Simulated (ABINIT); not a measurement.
Related calculations, starting from SiC (F-43m).

The structure is cubic, space group F-43m (No. 216). The conventional cell has a = 4.358 Å, b = 4.358 Å, c = 4.358 Å, α = 90.00°, β = 90.00°, γ = 90.00°. Nearest to Si lie 4 C at 1.89 Å. Nearest to C lie 4 Si at 1.89 Å. Farther neighbours are not listed.

```xyz
2
Lattice="0.0000 2.1790 2.1790 2.1790 0.0000 2.1790 2.1790 2.1790 0.0000" Properties=species:S:1:pos:R:3 pbc="T T T"
Si    0.0000    0.0000    0.0000
C     1.0895    1.0895    1.0895
```

The cell and positions come from the Crystallography Open Database and are kept as given unless a step says otherwise.

One G0W0 run on PBE (8×8×8 mesh, 117 bands, screening to 244.9 eV, Godby-Needs plasmon pole) corrected all points of the mesh. The rows give the lowest empty level at some of them and its correction, each set counted from its own valence top. Program: ABINIT 10.8.3.

```csv
k point,PBE level (eV),correction (eV)
"(0.500, 0.500, 0.000)",1.361,0.745
"(-0.375, 0.500, 0.125)",3.061,0.856
"(0.250, 0.250, 0.000)",4.058,0.804
"(0.375, 0.250, 0.125)",5.369,0.915
"(0.250, 0.125, 0.000)",5.709,0.875
"(0.125, 0.125, 0.000)",6.186,0.841
```

Question: Fit the values against the PBE level by a straight line and predict the withheld point, (-0.250, 0.375, 0.125) (PBE level = 5.037). How good is the prediction?

Least squares: the means are x = 4.291 and y = 0.839 eV; Σ(x − x̄)(y − ȳ) = 0.4 and Σ(x − x̄)² = 16.91, so the slope is 0.02365.

correction: 0.738 +0.0236 x eV, with an r.m.s. residual of 0.037 eV. It predicts 0.857 eV; the run gave 0.996 eV, a miss of +0.139 eV, 55 % of the range of the series. The form is too simple for this series.

A rigid shift has slope zero. Here the lowest empty band is stretched by 2.4 %, and over these points the correction spans 0.25 eV. The scatter about the line shows that the correction follows the character of each state, not its energy alone.

Limits: not at the basis limit.

Measured cost of this study's runs, whether or not they are used above (ABINIT, PBE, SiC, 2 atoms, k-mesh 8×8×8, cutoff 37 Ha), all on 8 MPI ranks of Arm Neoverse V2, shared host:

| run | bands | screening cutoff | frequencies | wall time |
| --- | --- | --- | --- | --- |
| SCF | – | – | – | 2.5 s |
| states at fixed density | 125 | – | – | 12 s |
| screening | 117 | 9 Ha | plasmon pole | 93 s |
| G0W0 self-energy | 117 | 9 Ha | plasmon pole | 15 min |

Each time is that of one step. Some steps read the files of earlier runs, which need not all be listed here.

[Paths, hosts, dates, memory and timing lines, banners, echoed tables and standing remarks are left out of the program output.]

[Logs are printed without paths, hosts, clocks, repeated set-up lines and the standing remarks that a program may print on its own settings, such as how far it seeks lower states.]

[Runs of the session that timed out or met a known fault of the program may be left out.]

[Hosts, paths, dates, database ids (printed as entryN), source tags and the programs' standing remarks are cut or masked in the printed files.]

[G0W0 gaps are taken among the corrected bands and points alone; a level outside them can change the order at an edge.]

[Where the unnamed code stands beside ABINIT at settings called matched, ABINIT's density can come from a denser mesh and the files from another edition; pairs whose starting gaps differed by over 0.03 eV were left out, so agreement reads better than it is.]
